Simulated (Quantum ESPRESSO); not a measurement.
# MnAu4: which magnetic order is lowest, part 2 of 2

Does MnAu4 prefer parallel or opposed moments, or none?

Quantum ESPRESSO 7.5; PBE; plane waves with GBRV 1.5 PBE potentials, no spin-orbit coupling.

So far, absolute magnetization (μB): step 2 (run 1, typed as ferro +) 4.52.

### Step 3. Run 2, typed as antiferro q=(0,0,1/2) +−

This order needs a doubled cell of 10 atoms. The wavevector q is in fractions of the reciprocal vectors of the crystal's primitive cell, as the cells of these inputs are built from it; moments change sign between cells as cos(2π q·R).

The input, pw.in:

```
&CONTROL
  calculation = 'scf'
  prefix = 'pwscf'
  outdir = './tmp'
  pseudo_dir = './pseudo'
  disk_io = 'nowf'
/
&SYSTEM
  ibrav = 0
  celldm(1) = 8
  nat = 10
  ntyp = 3
  ecutwfc = 40
  ecutrho = 280
  nbnd = 74
  occupations = 'smearing'
  smearing = 'fd'
  degauss = 0.00367493
  nspin = 2
  starting_magnetization(1) = 0.2333
  starting_magnetization(2) = -0.2333
  starting_magnetization(3) = 0
/
&ELECTRONS
  conv_thr = 2d-08
  electron_maxstep = 150
  mixing_beta = 0.3
/
ATOMIC_SPECIES
Mn1    54.9380 mn_pbe_v1.5.uspp.F.UPF
Mn2    54.9380 mn_pbe_v1.5.uspp.F.UPF
Au    196.9666 au_pbe_v1.uspp.F.UPF
CELL_PARAMETERS alat
  -0.7713098232084    0.7713098232084    0.4726816080395
   0.7713098232084   -0.7713098232084    0.4726816080395
   1.5426196464168    1.5426196464168   -0.9453632160790
ATOMIC_POSITIONS crystal
Mn1     0.0000000000    0.0000000000    0.0000000000
Mn2     0.0000000000    0.0000000000    0.5000000000
Au      0.6015449600    0.7953882600    0.1984666150
Au      0.6015449600    0.7953882600    0.6984666150
Au      0.7953882600    0.3984550400    0.0969216500
Au      0.7953882600    0.3984550400    0.5969216500
Au      0.2046117400    0.6015449600    0.4030783500
Au      0.2046117400    0.6015449600    0.9030783500
Au      0.3984550400    0.2046117400    0.3015333850
Au      0.3984550400    0.2046117400    0.8015333850
K_POINTS automatic
10 10 5 0 0 0
```

On the command line:

```
$ OMP_NUM_THREADS=1 mpirun -n 4 pw.x -nk 4 -in pw.in > pw.out
```

What it wrote:

```text
[banner, memory and clock lines left out]
Program PWSCF v.7.5 starts

     Message from routine setup:
     using ibrav=0 with symmetry is DISCOURAGED, use correct ibrav instead

     bravais-lattice index     =            0
     lattice parameter (alat)  =       8.0000  a.u.
     unit-cell volume          =    1151.8247 (a.u.)^3
     number of atoms/cell      =           10
     number of atomic types    =            3
     number of electrons       =       118.00
     number of Kohn-Sham states=           74
     kinetic-energy cutoff     =      40.0000  Ry
     charge density cutoff     =     280.0000  Ry
     scf convergence threshold =      2.0E-08
     mixing beta               =       0.3000
     number of iterations used =            8  plain     mixing
     Exchange-correlation= SLA  PW   PBE  PBE
                           (   1   4   3   4   0   0   0)

     celldm(1)=   8.000000  celldm(2)=   0.000000  celldm(3)=   0.000000
     celldm(4)=   0.000000  celldm(5)=   0.000000  celldm(6)=   0.000000

     crystal axes: (cart. coord. in units of alat)
               a(1) = (  -0.771310   0.771310   0.472682 )
               a(2) = (   0.771310  -0.771310   0.472682 )
               a(3) = (   1.542620   1.542620  -0.945363 )

     reciprocal axes: (cart. coord. in units 2 pi/alat)
               b(1) = (  0.000000  0.648248  1.057794 )
               b(2) = (  0.648248  0.000000  1.057794 )
               b(3) = (  0.324124  0.324124  0.000000 )

     PseudoPot. # 1 for Mn read from file:
     mn_pbe_v1.5.uspp.F.UPF
     Pseudo is Ultrasoft + core correction, Zval = 15.0

     PseudoPot. # 2 for Mn read from file:
     mn_pbe_v1.5.uspp.F.UPF
     Pseudo is Ultrasoft + core correction, Zval = 15.0

     PseudoPot. # 3 for Au read from file:
     au_pbe_v1.uspp.F.UPF
     Pseudo is Ultrasoft + core correction, Zval = 11.0

     atomic species   valence    mass     pseudopotential
     Mn1              15.00    54.93800     Mn( 1.00)
     Mn2              15.00    54.93800     Mn( 1.00)
     Au               11.00   196.96660     Au( 1.00)

     Starting magnetic structure
     atomic species   magnetization
     Mn1             0.233
     Mn2            -0.233
     Au              0.000

      4 Sym. Ops., with inversion, found

   Cartesian axes

     site n.     atom                  positions (alat units)
         1        Mn1    tau(   1) = (   0.0000000   0.0000000   0.0000000  )
         2        Mn2    tau(   2) = (   0.7713098   0.7713098  -0.4726816  )
         3        Au     tau(   3) = (   0.4556717   0.1566453   0.4726816  )
         4        Au     tau(   4) = (   1.2269816   0.9279551  -0.0000000  )
         5        Au     tau(   5) = (  -0.1566453   0.4556717   0.4726816  )
         6        Au     tau(   6) = (   0.6146646   1.2269816   0.0000000  )
         7        Au     tau(   7) = (   0.9279551   0.3156381   0.0000000  )
         8        Au     tau(   8) = (   1.6992649   1.0869479  -0.4726816  )
         9        Au     tau(   9) = (   0.3156381   0.6146646   0.0000000  )
        10        Au     tau(  10) = (   1.0869479   1.3859744  -0.4726816  )

     number of k points=   141  Fermi-Dirac smearing, width (Ry)=  0.0037

     Number of k-points >= 100: set verbosity='high' to print them.

     Dense  grid:    91115 G-vectors     FFT dimensions: (  54,  54, 108)

     Smooth grid:    39351 G-vectors     FFT dimensions: (  40,  40,  80)

     Check: negative core charge=   -0.000009
     Generating pointlists ...
     new r_m :   0.2784 (alat units)  2.2274 (a.u.) for type    1
     new r_m :   0.2784 (alat units)  2.2274 (a.u.) for type    2
     new r_m :   0.2776 (alat units)  2.2206 (a.u.) for type    3

     Initial potential from superposition of free atoms

     starting charge     116.9989, renormalised to     118.0000
     Starting wfcs are   98 randomized atomic wfcs

     Self-consistent Calculation

     iteration #  1     ecut=    40.00 Ry     beta= 0.30
     Davidson diagonalization with overlap
     ethr =  1.00E-02,  avg # of iterations =  2.2

     total energy              =   -1340.93405714 Ry
     estimated scf accuracy    <       4.23859913 Ry

     total magnetization       =    -0.00 Bohr mag/cell
     absolute magnetization    =     6.71 Bohr mag/cell

     iteration #  2     ecut=    40.00 Ry     beta= 0.30
     Davidson diagonalization with overlap
     ethr =  3.59E-03,  avg # of iterations =  2.9

     total energy              =   -1340.77504419 Ry
     estimated scf accuracy    <      17.64023979 Ry

     total magnetization       =    -0.02 Bohr mag/cell
     absolute magnetization    =     3.26 Bohr mag/cell

     [... further iterations left out ...]

     iteration # 14     ecut=    40.00 Ry     beta= 0.30
     Davidson diagonalization with overlap
     ethr =  3.73E-10,  avg # of iterations =  4.0

     negative rho (up, down):  2.820E-04 2.821E-04

     total energy              =   -1342.37654239 Ry
     estimated scf accuracy    <       0.00000005 Ry

     total magnetization       =     0.00 Bohr mag/cell
     absolute magnetization    =     9.05 Bohr mag/cell

     iteration # 15     ecut=    40.00 Ry     beta= 0.30
     Davidson diagonalization with overlap
     ethr =  4.32E-11,  avg # of iterations =  3.4

     negative rho (up, down):  2.819E-04 2.819E-04

     Magnetic moment per site  (integrated on atomic sphere of radius R)
     atom   1 (R=0.278)  charge= 13.6659  magn=  4.0744
     atom   2 (R=0.278)  charge= 13.6659  magn= -4.0744
     atom   3 (R=0.278)  charge=  9.2843  magn=  0.0167
     atom   4 (R=0.278)  charge=  9.2843  magn= -0.0167
     atom   5 (R=0.278)  charge=  9.2854  magn=  0.0406
     atom   6 (R=0.278)  charge=  9.2854  magn= -0.0406
     atom   7 (R=0.278)  charge=  9.2854  magn= -0.0406
     atom   8 (R=0.278)  charge=  9.2854  magn=  0.0406
     atom   9 (R=0.278)  charge=  9.2843  magn= -0.0167
     atom  10 (R=0.278)  charge=  9.2843  magn=  0.0167

     End of self-consistent calculation

     Number of k-points >= 100: set verbosity='high' to print the bands.

     the Fermi energy is    15.0735 ev

!    total energy              =   -1342.37654242 Ry
     estimated scf accuracy    <          7.0E-09 Ry
     smearing contrib. (-TS)   =      -0.00217016 Ry
     internal energy E=F+TS    =   -1342.37437225 Ry

     The total energy is F=E-TS. E is the sum of the following terms:
     one-electron contribution =    -159.19883285 Ry
     hartree contribution      =     200.88685288 Ry
     xc contribution           =    -551.34883792 Ry
     ewald contribution        =    -832.71355436 Ry

     total magnetization       =     0.00 Bohr mag/cell
     absolute magnetization    =     9.05 Bohr mag/cell

     convergence has been achieved in  15 iterations
```

It took 18 min on 4 MPI ranks of Arm Neoverse V1, shared host; peak memory 2.6 GiB; 72 min of CPU time.

Spin moment in the atom's sphere by atom:

```tsv
atom	spin moment in the atom's sphere (μB)
Mn1	4.07
Mn2	-4.07
Au3	0.02
Au4	-0.02
Au5	0.04
Au6	-0.04
Au7	-0.04
Au8	0.04
Au9	-0.02
Au10	0.02
```

Read from the output:

* smearing term TS: 0.02953 eV
* magnetization: 0 μB
* absolute magnetization: 9.046 μB
* final state: antiferromagnetic

Spin density in the ac plane at fractional y = 0.000, with atoms of Mn within 0.2 Å of it.

Ten even steps from '0' (-5.7 e/Å³) to '9' (5.7 e/Å³), each cell a mean:
```
86555444455558
55554444455555
55544444455555
55444444444455
44455444444444
45555554444444
55555555544445
55555555555555
44445555555544
44444555555444
34444555554444
02444555554441
13444555544441
44445555544444
44455555544444
44555555555544
55544555555555
54444445555555
44444444455554
44444444444444
55554444444455
55555444444555
65555444445555
97555444445558
```
Columns run along a (5.0 Å), rows up along c (10.1 Å). Atoms in or near the plane, at fractional coordinates: Mn at (0.00, 0.00), Mn at (0.00, 0.50).

Valence density in the ac plane at fractional y = 0.000, with atoms of Mn within 0.2 Å of it. It is the smooth field of the valence electrons, not physical close to the nuclei.

Ten steps, logarithmic in the rise over the least value, from '_' (0 e/Å³) to '@' (15 e/Å³), each cell a mean:
```
@@##--____........____::**@@
++--..____......______..--++
..............__________....
__..::----::..______......__
..::==++==--::__..::----::..
..--==++++--::..::--====--::
..::--==--::....::==++++--::
....::::..____..::--====::..
________________..::::::..__
--::..__________......__..::
%%**--______......____..--##
@@@@==..__........____::**@@
@@##--____........____::**@@
++--..____......______..--++
..............__________....
__..::----::..______......__
..::==++==--::__..::----::..
..--==++++--::..::--====--::
..::--==--::....::==++++--::
....::::..____..::--====::..
________________..::::::..__
--::..__________......__..::
%%**--______......____..--##
@@@@==..__........____::**@@
```
Columns run along a (5.0 Å), rows up along c (10.1 Å). Atoms in or near the plane, at fractional coordinates: Mn at (0.00, 0.00), Mn at (0.00, 0.50).

### Step 4. Run 3 (antiferro q=(1/2,1/2,1/2) +−)

The cell is doubled to 10 atoms to hold this order.

The input, pw.in:

```
&CONTROL
  calculation = 'scf'
  prefix = 'pwscf'
  outdir = './tmp'
  pseudo_dir = './pseudo'
  disk_io = 'nowf'
/
&SYSTEM
  ibrav = 0
  celldm(1) = 8
  nat = 10
  ntyp = 3
  ecutwfc = 40
  ecutrho = 280
  nbnd = 74
  occupations = 'smearing'
  smearing = 'fd'
  degauss = 0.00367493
  nspin = 2
  starting_magnetization(1) = 0.2333
  starting_magnetization(2) = -0.2333
  starting_magnetization(3) = 0
/
&ELECTRONS
  conv_thr = 2d-08
  electron_maxstep = 150
  mixing_beta = 0.3
/
ATOMIC_SPECIES
Mn1    54.9380 mn_pbe_v1.5.uspp.F.UPF
Mn2    54.9380 mn_pbe_v1.5.uspp.F.UPF
Au    196.9666 au_pbe_v1.uspp.F.UPF
CELL_PARAMETERS alat
  -1.5426196464168    1.5426196464168    0.9453632160790
   0.0000000000000    0.0000000000000    0.9453632160790
   0.0000000000000    1.5426196464168    0.0000000000000
ATOMIC_POSITIONS crystal
Mn1     0.0000000000    0.0000000000    0.0000000000
Mn2     0.5000000000    0.0000000000    0.0000000000
Au      0.7046117350    0.7953882600    0.3969332300
Au      0.2046117350    0.7953882600    0.3969332300
Au      0.1015449600    0.3984550400    0.1938433000
Au      0.6015449600    0.3984550400    0.1938433000
Au      0.3984550400    0.6015449600    0.8061567000
Au      0.8984550400    0.6015449600    0.8061567000
Au      0.7953882650    0.2046117400    0.6030667700
Au      0.2953882650    0.2046117400    0.6030667700
K_POINTS automatic
5 10 10 0 0 0
```

What it wrote:

```text
     [... lines left out ...]
Program PWSCF v.7.5 starts
     [... lines left out ...]
     number of atoms/cell      =           10
     [... lines left out ...]
     number of electrons       =       118.00
     number of Kohn-Sham states=           74
     kinetic-energy cutoff     =      40.0000  Ry
     charge density cutoff     =     280.0000  Ry
     scf convergence threshold =      2.0E-08
     [... lines left out ...]
      8 Sym. Ops., with inversion, found
     [... lines left out ...]
     number of k points=    81  Fermi-Dirac smearing, width (Ry)=  0.0037
     [... lines left out ...]
     iteration # 15     ecut=    40.00 Ry     beta= 0.30
     [... lines left out ...]
     Magnetic moment per site  (integrated on atomic sphere of radius R)
     atom   1 (R=0.278)  charge= 13.6643  magn=  4.0921
     atom   2 (R=0.278)  charge= 13.6643  magn= -4.0920
     atom   3 (R=0.278)  charge=  9.2854  magn=  0.0169
     atom   4 (R=0.278)  charge=  9.2854  magn= -0.0169
     atom   5 (R=0.278)  charge=  9.2855  magn=  0.0169
     atom   6 (R=0.278)  charge=  9.2855  magn= -0.0169
     atom   7 (R=0.278)  charge=  9.2855  magn= -0.0169
     atom   8 (R=0.278)  charge=  9.2855  magn=  0.0169
     atom   9 (R=0.278)  charge=  9.2854  magn= -0.0169
     atom  10 (R=0.278)  charge=  9.2854  magn=  0.0169
     [... lines left out ...]
     the Fermi energy is    15.0727 ev
!    total energy              =   -1342.37450582 Ry
     estimated scf accuracy    <       0.00000001 Ry
     smearing contrib. (-TS)   =      -0.00205829 Ry
     [... lines left out ...]
     total magnetization       =     0.00 Bohr mag/cell
     absolute magnetization    =     9.02 Bohr mag/cell
     convergence has been achieved in  15 iterations
```

The job ended after 11 min (4 MPI ranks; peak memory 1.7 GiB).

Spin moment in the atom's sphere by atom:

```tsv
atom	spin moment in the atom's sphere (μB)
Mn1	4.09
Mn2	-4.09
Au3	0.02
Au4	-0.02
Au5	0.02
Au6	-0.02
Au7	-0.02
Au8	0.02
Au9	-0.02
Au10	0.02
```

This step gave:

```
smearing term TS       : 0.02800 eV
magnetization          : 0 μB
absolute magnetization : 9.022 μB
final state            : antiferromagnetic
```

### Step 5. Run 4 (antiferro q=(0,1/2,0) +−)

The cell is doubled to 10 atoms to hold this order.

The input, pw.in:

```
&CONTROL
  calculation = 'scf'
  prefix = 'pwscf'
  outdir = './tmp'
  pseudo_dir = './pseudo'
  disk_io = 'nowf'
/
&SYSTEM
  ibrav = 0
  celldm(1) = 8
  nat = 10
  ntyp = 3
  ecutwfc = 40
  ecutrho = 280
  nbnd = 74
  occupations = 'smearing'
  smearing = 'fd'
  degauss = 0.00367493
  nspin = 2
  starting_magnetization(1) = 0.2333
  starting_magnetization(2) = -0.2333
  starting_magnetization(3) = 0
/
&ELECTRONS
  conv_thr = 2d-08
  electron_maxstep = 150
  mixing_beta = 0.3
/
ATOMIC_SPECIES
Mn1    54.9380 mn_pbe_v1.5.uspp.F.UPF
Mn2    54.9380 mn_pbe_v1.5.uspp.F.UPF
Au    196.9666 au_pbe_v1.uspp.F.UPF
CELL_PARAMETERS alat
  -0.7713098232084    0.7713098232084    0.4726816080395
   1.5426196464168   -1.5426196464168    0.9453632160790
   0.7713098232084    0.7713098232084   -0.4726816080395
ATOMIC_POSITIONS crystal
Mn1     0.0000000000    0.0000000000    0.0000000000
Mn2     0.0000000000    0.5000000000    0.0000000000
Au      0.6015449600    0.3976941300    0.3969332300
Au      0.6015449600    0.8976941300    0.3969332300
Au      0.7953882600    0.1992275200    0.1938433000
Au      0.7953882600    0.6992275200    0.1938433000
Au      0.2046117400    0.3007724800    0.8061567000
Au      0.2046117400    0.8007724800    0.8061567000
Au      0.3984550400    0.1023058700    0.6030667700
Au      0.3984550400    0.6023058700    0.6030667700
K_POINTS automatic
10 5 10 0 0 0
```

What it wrote:

```text
     [... lines left out ...]
Program PWSCF v.7.5 starts
     [... lines left out ...]
     number of atoms/cell      =           10
     [... lines left out ...]
     number of electrons       =       118.00
     number of Kohn-Sham states=           74
     kinetic-energy cutoff     =      40.0000  Ry
     charge density cutoff     =     280.0000  Ry
     scf convergence threshold =      2.0E-08
     [... lines left out ...]
      2 Sym. Ops., with inversion, found
     [... lines left out ...]
     number of k points=   252  Fermi-Dirac smearing, width (Ry)=  0.0037
     [... lines left out ...]
     iteration # 15     ecut=    40.00 Ry     beta= 0.30
     [... lines left out ...]
     Magnetic moment per site  (integrated on atomic sphere of radius R)
     atom   1 (R=0.278)  charge= 13.6674  magn=  4.0795
     atom   2 (R=0.278)  charge= 13.6673  magn= -4.0796
     atom   3 (R=0.278)  charge=  9.2854  magn= -0.0139
     atom   4 (R=0.278)  charge=  9.2854  magn=  0.0139
     atom   5 (R=0.278)  charge=  9.2851  magn=  0.0060
     atom   6 (R=0.278)  charge=  9.2851  magn= -0.0060
     atom   7 (R=0.278)  charge=  9.2851  magn= -0.0060
     atom   8 (R=0.278)  charge=  9.2851  magn=  0.0060
     atom   9 (R=0.278)  charge=  9.2854  magn=  0.0139
     atom  10 (R=0.278)  charge=  9.2854  magn= -0.0139
     [... lines left out ...]
     the Fermi energy is    15.0335 ev
!    total energy              =   -1342.37616266 Ry
     estimated scf accuracy    <       0.00000001 Ry
     smearing contrib. (-TS)   =      -0.00220160 Ry
     [... lines left out ...]
     total magnetization       =    -0.00 Bohr mag/cell
     absolute magnetization    =     8.95 Bohr mag/cell
     convergence has been achieved in  15 iterations
```

Run time: 32 min. Hardware: 4 MPI ranks; peak memory 3.8 GiB; 2.1 h of CPU time.

Numbers from this step:

```yaml
smearing_term_ts: 0.02995 eV
magnetization: 0 μB
absolute_magnetization: 8.954 μB
final_state: antiferromagnetic
largest_moment: 4.080 μB
```

### Step 6. Start 5: no spin polarisation

The input, pw.in:

```
&CONTROL
  calculation = 'scf'
  prefix = 'pwscf'
  outdir = './tmp'
  pseudo_dir = './pseudo'
  disk_io = 'nowf'
/
&SYSTEM
  ibrav = 0
  celldm(1) = 8
  nat = 5
  ntyp = 2
  ecutwfc = 40
  ecutrho = 280
  nbnd = 39
  occupations = 'smearing'
  smearing = 'fd'
  degauss = 0.00367493
/
&ELECTRONS
  conv_thr = 1d-08
  electron_maxstep = 150
  mixing_beta = 0.3
/
ATOMIC_SPECIES
Mn     54.9380 mn_pbe_v1.5.uspp.F.UPF
Au    196.9666 au_pbe_v1.uspp.F.UPF
CELL_PARAMETERS alat
  -0.7713098232084    0.7713098232084    0.4726816080395
   0.7713098232084   -0.7713098232084    0.4726816080395
   0.7713098232084    0.7713098232084   -0.4726816080395
ATOMIC_POSITIONS crystal
Mn      0.0000000000    0.0000000000    0.0000000000
Au      0.6015449600    0.7953882600    0.3969332300
Au      0.7953882600    0.3984550400    0.1938433000
Au      0.2046117400    0.6015449600    0.8061567000
Au      0.3984550400    0.2046117400    0.6030667700
K_POINTS automatic
10 10 10 0 0 0
```

What it wrote:

```text
     [... lines left out ...]
Program PWSCF v.7.5 starts
     [... lines left out ...]
     number of atoms/cell      =            5
     [... lines left out ...]
     number of electrons       =        59.00
     number of Kohn-Sham states=           39
     kinetic-energy cutoff     =      40.0000  Ry
     charge density cutoff     =     280.0000  Ry
     scf convergence threshold =      1.0E-08
     [... lines left out ...]
      8 Sym. Ops., with inversion, found
     [... lines left out ...]
     number of k points=   144  Fermi-Dirac smearing, width (Ry)=  0.0037
     [... lines left out ...]
     iteration # 15     ecut=    40.00 Ry     beta= 0.30
     [... lines left out ...]
     the Fermi energy is    14.8155 ev
!    total energy              =    -671.03233519 Ry
     estimated scf accuracy    <          6.5E-09 Ry
     smearing contrib. (-TS)   =      -0.00761097 Ry
     [... lines left out ...]
     convergence has been achieved in  15 iterations
```

The job ended after 1.9 min (4 MPI ranks; peak memory 0.86 GiB).

This step gave:

| Property | Result |
| --- | --- |
| smearing term TS | 0.1036 eV |
| final state | non-magnetic (no spin polarisation) |

### Step 7. Energies of the orders

An order is kept where moments of 0.15 μB or more survive with the typed signs; meshes match where a doubled cell samples the same k points as the first cell.

Orders:

```tsv
start	final state	typed order kept	energy over the lowest (meV a seeded atom)	largest site moment (μB)	net moment (μB a cell of the first run)	mesh matched	CPU time (s)
ferro +	ferromagnetic	yes	0	4.035	4.158	yes	953
antiferro q=(0,0,1/2) +-	antiferromagnetic	yes	77.53	4.074	0	yes	4313
antiferro q=(1/2,1/2,1/2) +-	antiferromagnetic	yes	91.38	4.092	0	yes	2597
antiferro q=(0,1/2,0) +-	antiferromagnetic	yes	80.11	4.08	0	yes	7658
no spin polarisation	non-magnetic	-	2199	0	0	yes	448.7
```

### Step 8. Results

- lowest state found: ferromagnetic (from ferro +)
- largest site moment: 4.03 μB
- next state with moments: antiferromagnetic, 77.5 meV a seeded atom higher
- state without moments: 2199 meV a seeded atom higher

Forming the moments gains more than four times the spread of the orders, as local moments do. This is the lowest of 5 collinear or spinless starts, no proof of the ground state.

[Logs and program files are shortened in this print: banners, set-up blocks, solver, clock and traceback lines can be left out without a mark of their own.]

[Logs are printed without paths, hosts, clocks, repeated set-up lines and the standing remarks that a program may print on its own settings, such as how far it seeks lower states.]

[Hosts, paths, dates, database ids (printed as entryN), source tags and the programs' standing remarks are cut or masked in the printed files.]

[Where a cell is said to come from a database of computed structures, the database is the Materials Project.]
